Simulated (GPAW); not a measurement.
# Bands by layer and vacuum level of monolayer CaHI, part 3 of 5

How far below the vacuum do the levels of monolayer CaHI lie, and where along the normal do they sit? Spin–orbit coupling is left out of the bands unless a step names it.

GPAW 26.7.0; DFT, PBEsol, PAW datasets of GPAW, plane waves, scalar-relativistic (the session's first sound run).

So far, gap on the k-mesh (eV): step 2 (the crystal that the slab is cut from) 3.23.

### Step 4. Bands by layer

The main run: bands along the zone's path, the DOS and the planar potential.

Input file run.py:

```python
import json
import numpy as np
from ase import Atoms
from ase.parallel import paropen
from gpaw import GPAW, PW, FermiDirac, Mixer, MixerDif, setup_paths

setup_paths.insert(0, '.')
atoms = Atoms(['I', 'Ca', 'H', 'H', 'Ca', 'I'],
              cell=[[3.964911, 0.0, 0.0], [-0.0, 3.964911, 0.0], [0.0, 0.0, 20.81165]],
              scaled_positions=[[0.5, 0.0, 0.632995], [0.0, 0.5, 0.55759], [0.5, 0.5, 0.5], [0.0, 0.0, 0.5], [0.5, 0.0, 0.44241], [0.0, 0.5, 0.367005]],
              pbc=(True, True, True))
params = dict(mode=PW(500),
              xc='PBEsol',
              kpts={'size': (8, 8, 1), 'gamma': True},
              occupations=FermiDirac(0.02),
              nbands=-9,
              maxiter=200,
              txt='gs.txt',
              mixer=Mixer(0.05, 8, 80))
atoms.calc = calc = GPAW(**params)
atoms.get_potential_energy()
ef = calc.get_fermi_level()
nk, ns = len(calc.get_ibz_k_points()), calc.get_number_of_spins()
out = dict(free=atoms.get_potential_energy(force_consistent=True), ef=ef, nel=calc.get_number_of_electrons(), cell=atoms.cell[:], frac=atoms.get_scaled_positions(wrap=False),
           eig=[[calc.get_eigenvalues(k, s) for k in range(nk)] for s in range(ns)], forces=atoms.get_forces(apply_constraint=False))
out['v'] = calc.get_electrostatic_potential().mean(axis=(0, 1))
out['site_potential'] = calc.get_atomic_electrostatic_potentials()
dos = calc.dos(shift_fermi_level=False)
e = ef + np.arange(-30, 12, 0.05)
out['e'], out['dos'] = e - ef, dos.raw_dos(e, width=0.12)
kpts = [[0.5, 0.5, 0.0], [0.475, 0.475, 0.0], [0.45, 0.45, 0.0], [0.425, 0.425, 0.0], ..., [0.5, 0.464286, 0.0]]  # list cut here
bands = calc.fixed_density(kpts=kpts, symmetry='off', txt='bands.txt', convergence={'bands': -2})
out['band_e'] = [[bands.get_eigenvalues(k, s) for k in range(len(kpts))] for s in range(ns)]
bands.write('bands.gpw', mode='all')
with paropen('out.json', 'w') as f:
    json.dump(out, f, default=lambda a: a.tolist())
```

Launch:

```sh
$ gpaw-setup -f PBEsol I > setup.log
$ gpaw-setup -f PBEsol Ca > setup.log
$ gpaw-setup -f PBEsol H > setup.log
$ OMP_NUM_THREADS=1 mpirun -n 4 gpaw python run.py > run.log
```

The program printed:

```text
__  _  _
 | _ |_)|_||  |
 |__||  | ||/\| - 26.7.0

units:  Angstrom and eV
cores:  4
OpenMP: True

Versions:

Paths:

Git-hashes:

OMP_NUM_THREADS: 1

Environment variables:
  GPAW_CPUPY:          False
  GPAW_DEBUG:          False
  GPAW_MPI_BACKEND:    cgpaw
  GPAW_MPI_OPTIONS:    None
  GPAW_NO_C_EXTENSION: False
  GPAW_NO_GPU_MPI:     False
  GPAW_TRACE:          False
  GPAW_USE_GPUS:       False

Input parameters:
  mode=PW(ecut=500.0),
  kpts=MonkhorstPack(size=(8, 8, 1), gamma=True),
  maxiter=200,
  mixer=Pulay(name='pulay', nmaxold=8, beta=0.05, weight=80, sigma=0.015, g_ss=None),
  nbands=-9,
  occupations=Occupations(name='fermi-dirac', width=0.02, fixmagmom=False),
  xc=XC(name='PBEsol')

Diagonalizing LCAO Hamiltonian
Converting LCAO to pw mode
   .---------.
  /|         |
 * |         |
 | |         |
 | |         |
 | |         |
 | |         |
 | |         |
 | |         |
 | |         |
 | |         |
 | |         |
 | |  I      |
 |Ca         |
 | |   H     |
 H |         |
 | |  Ca     |
 |I|         |
 | |         |
 | |         |
 | |         |
 | |         |
 | |         |
 | |         |
 | |         |
 | |         |
 | .---------.
 |/         /
 *---------*

Atoms  # Å, Bohr magnetons
|   | symbol |        x |        y |         z |    initial magnetic moments |
|---|--------|----------|----------|-----------|-----------------------------|
| 0 |      I | 1.982455 | 0.000000 | 13.173670 | ( 0.0000,  0.0000,  0.0000) |
| 1 |     Ca | 0.000000 | 1.982455 | 11.604368 | ( 0.0000,  0.0000,  0.0000) |
| 2 |      H | 1.982455 | 1.982455 | 10.405825 | ( 0.0000,  0.0000,  0.0000) |
| 3 |      H | 0.000000 | 0.000000 | 10.405825 | ( 0.0000,  0.0000,  0.0000) |
| 4 |     Ca | 1.982455 | 0.000000 |  9.207282 | ( 0.0000,  0.0000,  0.0000) |
| 5 |      I | 0.000000 | 1.982455 |  7.637980 | ( 0.0000,  0.0000,  0.0000) |

Unit cell  # Å
| periodic |         x |        y |         z |   lengths |    angles |
|----------|-----------|----------|-----------|-----------|-----------|
|      yes |  3.964911 | 0.000000 |  0.000000 |  3.964911 | 90.000000 |
|      yes | -0.000000 | 3.964911 |  0.000000 |  3.964911 | 90.000000 |
|      yes |  0.000000 | 0.000000 | 20.811650 | 20.811650 | 90.000000 |

Number of symmetries: 8
Symmetry operations  # r_c * U_cc + t_c -> r_c
|   | kind |            matrix            |
|---|------|------------------------------|
| 0 |  E   |  1, 0, 0,  0, 1, 0,  0, 0, 1 |
| 1 |  σ   |  1, 0, 0,  0,-1, 0,  0, 0, 1 |
| 2 |  C2  |  0, 1, 0,  1, 0, 0,  0, 0,-1 |
| 3 |  S4  |  0, 1, 0, -1, 0, 0,  0, 0,-1 |
| 4 |  S4  |  0,-1, 0,  1, 0, 0,  0, 0,-1 |
| 5 |  C2  |  0,-1, 0, -1, 0, 0,  0, 0,-1 |
| 6 |  σ   | -1, 0, 0,  0, 1, 0,  0, 0, 1 |
| 7 |  C2  | -1, 0, 0,  0,-1, 0,  0, 0, 1 |

BZ-sampling:
  Number of BZ points: 64
  Number of IBZ points: 15

  Monkhorst-Pack size: [8, 8, 1]
  Monkhorst-Pack shift: [0.0625, 0.0625, 0.0]

K-points  # in reciprocal-cell coordinates
|     |                                coordinates |     weight |
|-----|--------------------------------------------|------------|
|   0 | (  0.00000000,   0.00000000,   0.00000000) | 0.01562500 |
|   1 | (  0.12500000,   0.00000000,   0.00000000) | 0.06250000 |
|   2 | (  0.12500000,   0.12500000,   0.00000000) | 0.06250000 |
|   3 | (  0.25000000,   0.00000000,   0.00000000) | 0.06250000 |
|   4 | (  0.25000000,   0.12500000,   0.00000000) | 0.12500000 |
|   5 | (  0.25000000,   0.25000000,   0.00000000) | 0.06250000 |
|   6 | (  0.37500000,   0.00000000,   0.00000000) | 0.06250000 |
|   7 | (  0.37500000,   0.12500000,   0.00000000) | 0.12500000 |
|   8 | (  0.37500000,   0.25000000,   0.00000000) | 0.12500000 |
|   9 | (  0.37500000,   0.37500000,   0.00000000) | 0.06250000 |
| ... |                                            |            |
|  14 | (  0.50000000,   0.50000000,   0.00000000) | 0.01562500 |

Plane wave coefficients: 8346
Cutoff: 500.0 eV

Spin-components: 1 (collinear spins)
Bands:           27
Projectors:      26
Spin-degeneracy: 2
Datatype:        complex128

  Storage: CPU
  Wave functions: 53_725_680 bytes (13_431_420 per core)
  Projectors: 55_715_520 bytes (13_928_880 per core)

Parallelization:
  kpt:    4
  domain: 1
  band:   1

Density:
  Valence electrons: 36.0
  Components: 1
  Grid points: [ 21  21 108]
  Charge: 0.0  # |e|

Potential:
  Grid points: [ 21  21 108]

species:
  I:
    name:    Iodine
    Z:       53.0
    valence: 7
    core:    46
    charge:  0.0  # [|e|]
    compensation charges:
      type: gauss
      rc: 0.37  # [Å]
      lmax: 2
    cutoffs:
      filter: 2.06  # [Å]
      core: 2.90  # [Å]
    projectors
    | kind |    occ | energy [eV] | rcut [Å] |
    |------|--------|-------------|----------|
    |   5s |  2.000 |     -17.423 |    1.164 |
    |   5p |  5.000 |      -7.100 |    1.164 |
    |    s |        |       9.788 |    1.164 |
    |    p |        |      20.112 |    1.164 |
    |    d |        |       0.000 |    1.164 |

    Using partial waves for I as LCAO basis

  Ca:
    name:    Calcium
    Z:       20.0
    valence: 10
    core:    10
    charge:  0.0  # [|e|]
    compensation charges:
      type: gauss
      rc: 0.37  # [Å]
      lmax: 2
    cutoffs:
      filter: 2.10  # [Å]
      core: 1.17  # [Å]
    projectors
    | kind |    occ | energy [eV] | rcut [Å] |
    |------|--------|-------------|----------|
    |   3s |  2.000 |     -46.952 |    1.175 |
    |   4s |  2.000 |      -3.764 |    1.175 |
    |   3p |  6.000 |     -27.950 |    1.154 |
    |    p |        |      -0.738 |    1.154 |
    |    d |        |       0.000 |    0.937 |

    Using partial waves for Ca as LCAO basis

  H:
    name:    Hydrogen
    Z:       1.0
    valence: 1
    core:    0
    charge:  0.0  # [|e|]
    compensation charges:
      type: gauss
      rc: 0.15  # [Å]
      lmax: 2
    cutoffs:
      filter: 0.85  # [Å]
      core: 0.53  # [Å]
    projectors
    | kind |    occ | energy [eV] | rcut [Å] |
    |------|--------|-------------|----------|
    |   1s |  1.000 |      -6.334 |    0.476 |
    |    s |        |      20.878 |    0.476 |
    |    p |        |       0.000 |    0.476 |

    Using partial waves for H as LCAO basis

Reference energy: -423919.594551  # eV

eigensolver:
  PPCG
  Converge bands: occupied
  niter=2

density mixing:
  Pulay-Mixer
  Linear mixing parameters: 0.05
  Old densities: 8
  Fourier metric: weight=80, sigma=0.015

occupation numbers:
  Fermi-Dirac:
    width: 0.0200  # eV

poisson solver:
  ecut: 4000.0  # eV

xc functional:
  name: PBEsol with 2 nearest neighbor stencil

Initialization done in: 2.630 s

convergence criteria:
- Maximum [total energy] change in last 3 cyles: 0.0005 eV / valence electron
- Maximum integral of absolute [dens]ity change: 0.0001 electrons / valence electron
- Maximum integral of absolute [eigenst]ate change: 4e-08 eV^2 / valence electron
maximum number of iterations: 200

SCF iterations
|iter     |     time |      energy | eigst |  dens |
|---------|----------|-------------|-------|-------|
|iter:   1|       0s |  -22.616549 | +0.19 |       |
|iter:   2|       2s |  -22.572599 | -0.92 | -1.17 |
|iter:   3|       3s |  -21.747214 | -1.60 | -1.23 |
|iter:   4|       5s |  -21.697640 | -2.87 | -1.38 |
|iter:   5|       6s |  -21.543489 | -1.99 | -1.41 |
|iter:   6|       8s |  -21.544896 | -3.31 | -1.93 |
|iter:   7|      10s |  -21.547559c| -3.35 | -1.99 |
|iter:   8|      12s |  -21.547093c| -4.30 | -2.60 |
|iter:   9|      13s |  -21.547238c| -4.52 | -2.52 |
|iter:  10|      15s |  -21.547207c| -5.04 | -2.98 |
|iter:  11|      17s |  -21.547192c| -6.06 | -3.36 |
|iter:  12|      18s |  -21.547190c| -6.60 | -3.66 |
|iter:  13|      20s |  -21.547190c| -7.90c| -4.07c|

Converged in 13 steps
SCF loop duration: 21.075 s (1.621 s/step)
Energy contributions relative to reference atoms: (reference = -423919.594551)

Energy contributions:
  Kinetic:          24.578494
  Coulomb:         -20.493841
  Zero:             -1.243953
  External:          0.000000
  Xc:              -24.387890
  Entropy:          -0.000000
  Spinorbit:         0.000000
  ----------------------------
  Free energy:     -21.547190
  Extrapolated:    -21.547190

dipole moment: (-34.532275, -34.532275, 0.000187)  # |e|*Ang

Fermi level: -0.462
Eigenvalues  # (at kpt = [0.000, 0.000, 0.000])
| band index |      eig [eV] | occ [0-2] |
|------------|---------------|-----------|
|          0 |       -41.424 |     2.000 |
|        ... |               |           |
|         10 |        -6.322 |     2.000 |
|         11 |        -4.268 |     2.000 |
|         12 |        -3.181 |     2.000 |
|         13 |        -2.773 |     2.000 |
|         14 |        -2.716 |     2.000 |
|         15 |        -2.716 |     2.000 |
|         16 |        -2.691 |     2.000 |
|         17 |        -2.691 |     2.000 |
|         18 |         1.252 |     0.000 |
|         19 |         1.831 |     0.000 |
|         20 |         2.378 |     0.000 |
|         21 |         2.392 |     0.000 |
|         22 |         2.392 |     0.000 |
|         23 |         2.589 |     0.000 |
|         24 |         3.446 |     0.000 |
|         25 |         3.798 |     0.000 |
|         26 |         4.267 |     0.000 |

Gap: 3.794 eV
Transition (v -> c):
  (s=0, k=10, n=17, [0.50, 0.00, 0.00]) -> (s=0, k=0, n=18, [0.00, 0.00, 0.00])
Direct/indirect transitions are different
Direct gap: 3.943 eV
Transition at: (s=0, k=0, n=17, [0.00, 0.00, 0.00])

Forces  # eV/Ang
|        x |       y |        z |
|----------|---------|----------|
|  0.00000 | 0.00000 | -0.01265 |  # I    0
|  0.00000 | 0.00000 |  0.01375 |  # Ca   1
|  0.00000 | 0.00000 |  0.00000 |  # H    2
|  0.00000 | 0.00000 |  0.00000 |  # H    3
|  0.00000 | 0.00000 | -0.01375 |  # Ca   4
| -0.00000 | 0.00000 |  0.01265 |  # I    5

Force computation time: 0.192  # s

timing:  # [seconds]
  Total:  428.794  # ━━━━━━━━━━━━━━━━━━━━━━━━━━━━━━━━━━━━━━━━━━━━━━━━━━━━━━━━
  Init:     2.121  # ╸
  SCF:     21.075  # ━━━
  Forces:   0.192  #

Max RSS: 372.820  # MiB
```

Run time: 7.2 min. Hardware: 4 MPI ranks of Intel Xeon 6975P-C (Granite Rapids), shared host; 29 min of CPU time.

This step gave:

| Item | Value |
| --- | --- |
| Fermi energy | -0.4622 eV |
| gap on the k-mesh | 3.794 eV |
| ionisation potential, upper face | 6.503 eV |
| upper vacuum level less the lowest empty level (Kohn–Sham affinity) | 2.708 eV |
| ionisation potential, lower face | 6.503 eV |

A(k,E), total over k along the path and E. Zero: valence-band maximum.

Values in eV⁻¹, 12 rows by 16 columns, each cell a mean:
```
2.0 1.7 2.6 2.5 2.4 3.3 3.4 3.2 2.4 2.7 3.0 3.2 1.3 1.0 1.9 2.0
0.9 2.2 2.7 2.8 3.1 3.1 2.5 3.1 3.4 2.9 2.8 2.6 3.1 3.2 2.0 0.9
1.2 0.4 0.2 0.1 0.2 0.3 0.9 0.6 0.2 0.2 0.2 0.2 0.1 0.1 0.3 1.2
0.1 0.0 0.0 0.0 0.1 0.1 0.1 0.1 0.1 0.1 0.1 0.1 0.0 0.0 0.0 0.1
0.0 0.0 0.0 0.0 0.1 0.1 0.1 0.1 0.1 0.1 0.1 0.1 0.0 0.0 0.0 0.0
0.1 0.1 0.1 0.1 0.2 0.3 0.4 0.4 0.4 0.4 0.4 0.4 0.1 0.1 0.1 0.1
0.6 1.1 1.4 1.9 2.9 4.9 5.3 5.0 3.8 3.5 3.4 3.5 3.5 2.1 1.6 0.6
3.5 3.0 3.8 4.6 3.8 1.6 1.0 1.4 2.7 1.8 1.4 1.7 2.1 3.6 3.1 3.5
3.8 3.7 2.5 0.5 0.2 0.2 0.3 0.2 0.3 1.3 1.2 0.6 0.8 1.8 3.2 3.8
0.1 0.1 0.3 0.9 1.0 0.7 0.5 0.6 0.9 1.0 1.5 1.9 1.6 0.6 0.2 0.1
0.0 0.0 0.0 0.0 0.1 0.3 0.6 0.4 0.1 0.1 0.1 0.1 0.1 0.0 0.0 0.0
0.0 0.0 0.0 0.0 0.0 0.0 0.0 0.0 0.0 0.0 0.0 0.0 0.0 0.0 0.0 0.0
```
Columns: k along the path (Å⁻¹) from 0 to 2.71; rows upwards: E (eV) from -5.62 to 5.81.

A(k,E), top over k along the path and E. Zero: valence-band maximum.

Ten even steps from '0' (0.01 eV⁻¹) to '9' (3.58 eV⁻¹), each cell a mean:
```
111234211231123333333320000001
221111233334542111112221123322
000222233322222222222223431000
222110000122122221111110001222
000000000000000000000000000000
000000000000000000000000000000
000000000000000000000000000000
000000000000000000000000000000
000000000000000000000000000000
000000000000000000000000000000
000000000000000000000000000000
000011122369997665555442000000
122211114642123211112235533321
332223685200001332110000242233
112477411122222233222222234311
877520000000000001100000012578
000000000000000000111123331000
000000000000000000111110000000
000000000000000000000000000000
000000000000000000000000000000
000000000000000000000000000000
000000000000000000000000000000
```
Columns: k along the path (Å⁻¹) from 0 to 2.71; rows upwards: E (eV) from -5.62 to 5.81.

A(k,E), middle over k along the path and E. Zero: valence-band maximum.

Values in eV⁻¹, 12 rows by 16 columns, each cell a mean:
```
0.48 0.41 0.72 0.83 0.75 0.84 1.08 0.83 0.66 0.84 0.85 0.94 0.47 0.32 0.47 0.48
0.30 0.74 1.00 1.09 1.17 1.19 0.97 1.21 1.30 1.08 1.05 0.94 1.16 1.17 0.69 0.30
0.39 0.12 0.06 0.06 0.06 0.09 0.19 0.14 0.08 0.07 0.06 0.05 0.04 0.04 0.11 0.39
0.02 0.01 0.01 0.02 0.02 0.02 0.02 0.02 0.02 0.02 0.01 0.01 0.01 0.01 0.01 0.02
0.01 0.01 0.01 0.01 0.01 0.01 0.01 0.01 0.01 0.01 0.01 0.01 0.01 0.01 0.01 0.01
0.02 0.02 0.03 0.04 0.05 0.05 0.04 0.04 0.05 0.04 0.03 0.03 0.02 0.02 0.02 0.02
0.16 0.33 0.49 0.75 0.65 0.73 0.93 0.82 0.77 0.79 0.63 0.57 0.56 0.54 0.47 0.16
1.54 1.12 0.71 0.43 0.46 0.34 0.15 0.26 0.33 0.25 0.42 0.58 0.69 0.82 1.05 1.54
0.27 0.46 0.54 0.11 0.04 0.03 0.03 0.03 0.05 0.20 0.27 0.19 0.21 0.38 0.37 0.28
0.02 0.03 0.13 0.55 0.58 0.45 0.28 0.36 0.55 0.53 0.46 0.46 0.37 0.11 0.03 0.02
0.01 0.01 0.01 0.02 0.04 0.17 0.36 0.26 0.07 0.03 0.02 0.02 0.01 0.01 0.01 0.01
0.00 0.00 0.00 0.01 0.01 0.01 0.01 0.01 0.01 0.01 0.01 0.01 0.01 0.00 0.00 0.00
```
Columns: k along the path (Å⁻¹) from 0 to 2.71; rows upwards: E (eV) from -5.62 to 5.81.

Peaks of A(k,E) at the labelled points: for each region the eleven nearest the zero at most, each over 6 % of that point's highest, and the highest may be left out; weight and spread sum the levels within three half widths or 0.3 eV, so near peaks share levels. Peaks of the spectral function, the first 40 of 58 rows:

```tsv
point	weight on	E (eV)	A (1/eV)	weight near the peak	rms spread of levels (eV)
M	total	-2.22	12.49	4	0.043
M	total	-1.22	9.044	4	0.106
M	total	-1.02	8.943	4	0.106
M	total	3.88	7.987	2	0
M	total	5.32	7.916	2	0
M	top	-2.22	5.872	1.885	0.043
M	top	-1	3.717	1.119	0.083
M	top	3.88	2.699	0.675	0
M	top	5.32	2.986	0.754	0
M	middle	-2.26	0.902	0.23	0.027
M	middle	-1.22	6.373	1.763	0.065
M	middle	3.88	2.589	0.649	0
M	middle	5.32	1.944	0.491	0
Γ	total	-3.78	4	1	0
Γ	total	-1.72	4.044	1	0
Γ	total	-0.64	4.587	1	0
Γ	total	-0.16	17.9	5	0.03
Γ	total	3.8	4.126	1	0
Γ	total	4.38	4.341	1	0
Γ	total	4.94	12.4	4	0.088
Γ	total	5.12	5.825	4	0.088
Γ	total	5.72	4.146	1	0
Γ	top	-3.78	0.751	0.187	0
Γ	top	-1.72	1.866	0.464	0
Γ	top	-0.62	0.704	0.105	0
Γ	top	-0.16	8.565	2.363	0.028
Γ	top	3.8	1.646	0.402	0
Γ	top	4.38	1.424	0.329	0
Γ	top	4.92	3.402	1.257	0.099
Γ	top	5.12	2.312	1.257	0.099
Γ	top	5.72	1.393	0.336	0
Γ	middle	-3.78	2.498	0.627	0
Γ	middle	-0.64	3.183	0.789	0
Γ	middle	-0.22	1.136	0.273	0.024
Γ	middle	3.8	0.834	0.196	0
Γ	middle	4.38	1.474	0.338	0
Γ	middle	4.94	5.635	1.473	0.041
Γ	middle	5.72	1.359	0.328	0
X	total	-3.06	8.001	2	0
X	total	-1.72	8.038	2	0
```

From the valence-band maximum. The planar mean, electrostatic potential by z:

```tsv
z (Å)	planar mean, electrostatic potential (eV)
0.0	6.50
0.5	6.50
1.0	6.50
1.5	6.50
2.0	6.50
2.5	6.50
3.0	6.50
3.5	6.50
4.0	6.50
4.5	6.50
5.0	6.48
5.5	6.41
6.0	6.10
6.5	4.71
7.0	-0.688
7.5	-11.5
8.0	-8.32
8.5	-2.37
9.0	-6.02
9.5	-4.40
10.0	0.706
10.5	0.257
11.0	-0.443
11.5	-6.51
12.0	-4.06
12.5	-3.40
13.0	-11.6
13.5	-7.64
14.0	2.15
14.5	5.47
15.0	6.27
15.5	6.45
16.0	6.49
16.5	6.50
17.0	6.50
17.5	6.50
18.0	6.50
18.5	6.50
19.0	6.50
19.5	6.50
20.0	6.50
20.5	6.50
```

The DOS has structure finer than the step of the table below, so its rows give means over 0.5 eV, whole bins alone (the curve runs from -21.5 to 5.73 eV). Peaks (eV: height): -19.97: 42.6, -10.97: 8.46, -1.37: 9.05, -0.67: 8.22, 4.33: 10.1.

DOS against E, zero at the valence-band maximum; means over each step:

```tsv
E (eV)	DOS (states/eV/cell)
-21.0	0
-20.5	0.619
-20.0	23.2
-19.5	0.199
-19.0	0
-18.5	0
-18.0	0
-17.5	0
-17.0	0
-16.5	0
-16.0	0
-15.5	0
-15.0	0
-14.5	0
-14.0	0
-13.5	0
-13.0	0
-12.5	0
-12.0	0
-11.5	1.15
-11.0	6.36
-10.5	0.490
-10.0	0
-9.5	0
-9.0	0
-8.5	0
-8.0	0
-7.5	0
-7.0	0
-6.5	0
-6.0	0
-5.5	0
-5.0	0
-4.5	0
-4.0	0.113
-3.5	1.18
-3.0	2.15
-2.5	2.52
-2.0	3.65
-1.5	6.95
-1.0	4.18
-0.5	7.34
0.0	3.92
0.5	0.00314
1.0	0
1.5	0
2.0	0
2.5	0
3.0	0
3.5	0.0341
4.0	2.55
4.5	7.76
5.0	4.87
```

Electrostatic potential energy averaged over the atom's compensation charge by atom:

```tsv
atom	electrostatic potential energy averaged over the atom's compensation charge (eV)
I1	-141
Ca2	-89
H3	-44
H4	-44
Ca5	-89
I6	-141
```

States with weight above 0.08 nearest the zero at M of the zone, within the window kept, -3.8 to 5.8 eV (levels that the program groups as degenerate share a row):

```tsv
E (eV)	weight, total	weight, top	weight, middle
-2.27	2.00	0.90	0.20
-2.18	2.00	0.99	0.03
-1.22	2.00	0.21	1.58
-1.01	2.00	0.91	0.18
3.88	2.00	0.68	0.65
5.31	2.00	0.75	0.49
```

States with weight above 0.08 nearest the zero at Γ of the zone, within the window kept, -3.8 to 5.8 eV (levels that the program groups as degenerate share a row):

```tsv
E (eV)	weight, total	weight, top	weight, middle
-3.78	1.00	0.19	0.63
-1.73	1.00	0.46	0.07
-0.64	1.00	0.10	0.79
-0.23	1.00	0.38	0.23
-0.17	2.00	0.99	0.02
-0.15	2.00	0.99	0.02
3.79	1.00	0.40	0.20
4.37	1.00	0.33	0.34
4.92	1.00	0.48	0.04
4.93	2.00	0.32	1.37
```

States with weight above 0.08 nearest the zero at X of the zone, within the window kept, -3.8 to 5.8 eV (levels that the program groups as degenerate share a row):

```tsv
E (eV)	weight, total	weight, top	weight, middle
-3.06	2.00	0.75	0.50
-1.72	2.00	0.65	0.70
-0.48	2.00	0.72	0.57
0.00	2.00	0.98	0.04
4.30	2.00	0.66	0.68
4.98	2.00	0.53	0.94
5.62	2.00	0.85	0.30
```

The largest force component on a free atom is 0.014 eV/Å, so the atoms are at rest for these settings too.

[end of part 3 of 5]

[Logs are printed without paths, hosts, clocks, repeated set-up lines and the standing remarks that a program may print on its own settings, such as how far it seeks lower states.]

[Hosts, paths, dates, database ids (printed as entryN), source tags and the programs' standing remarks are cut or masked in the printed files.]

[Maps of the electrostatic potential energy from the unnamed code leave out the sawtooth potential of an applied field or a dipole correction, so their vacuum need not be flat; work functions include it.]
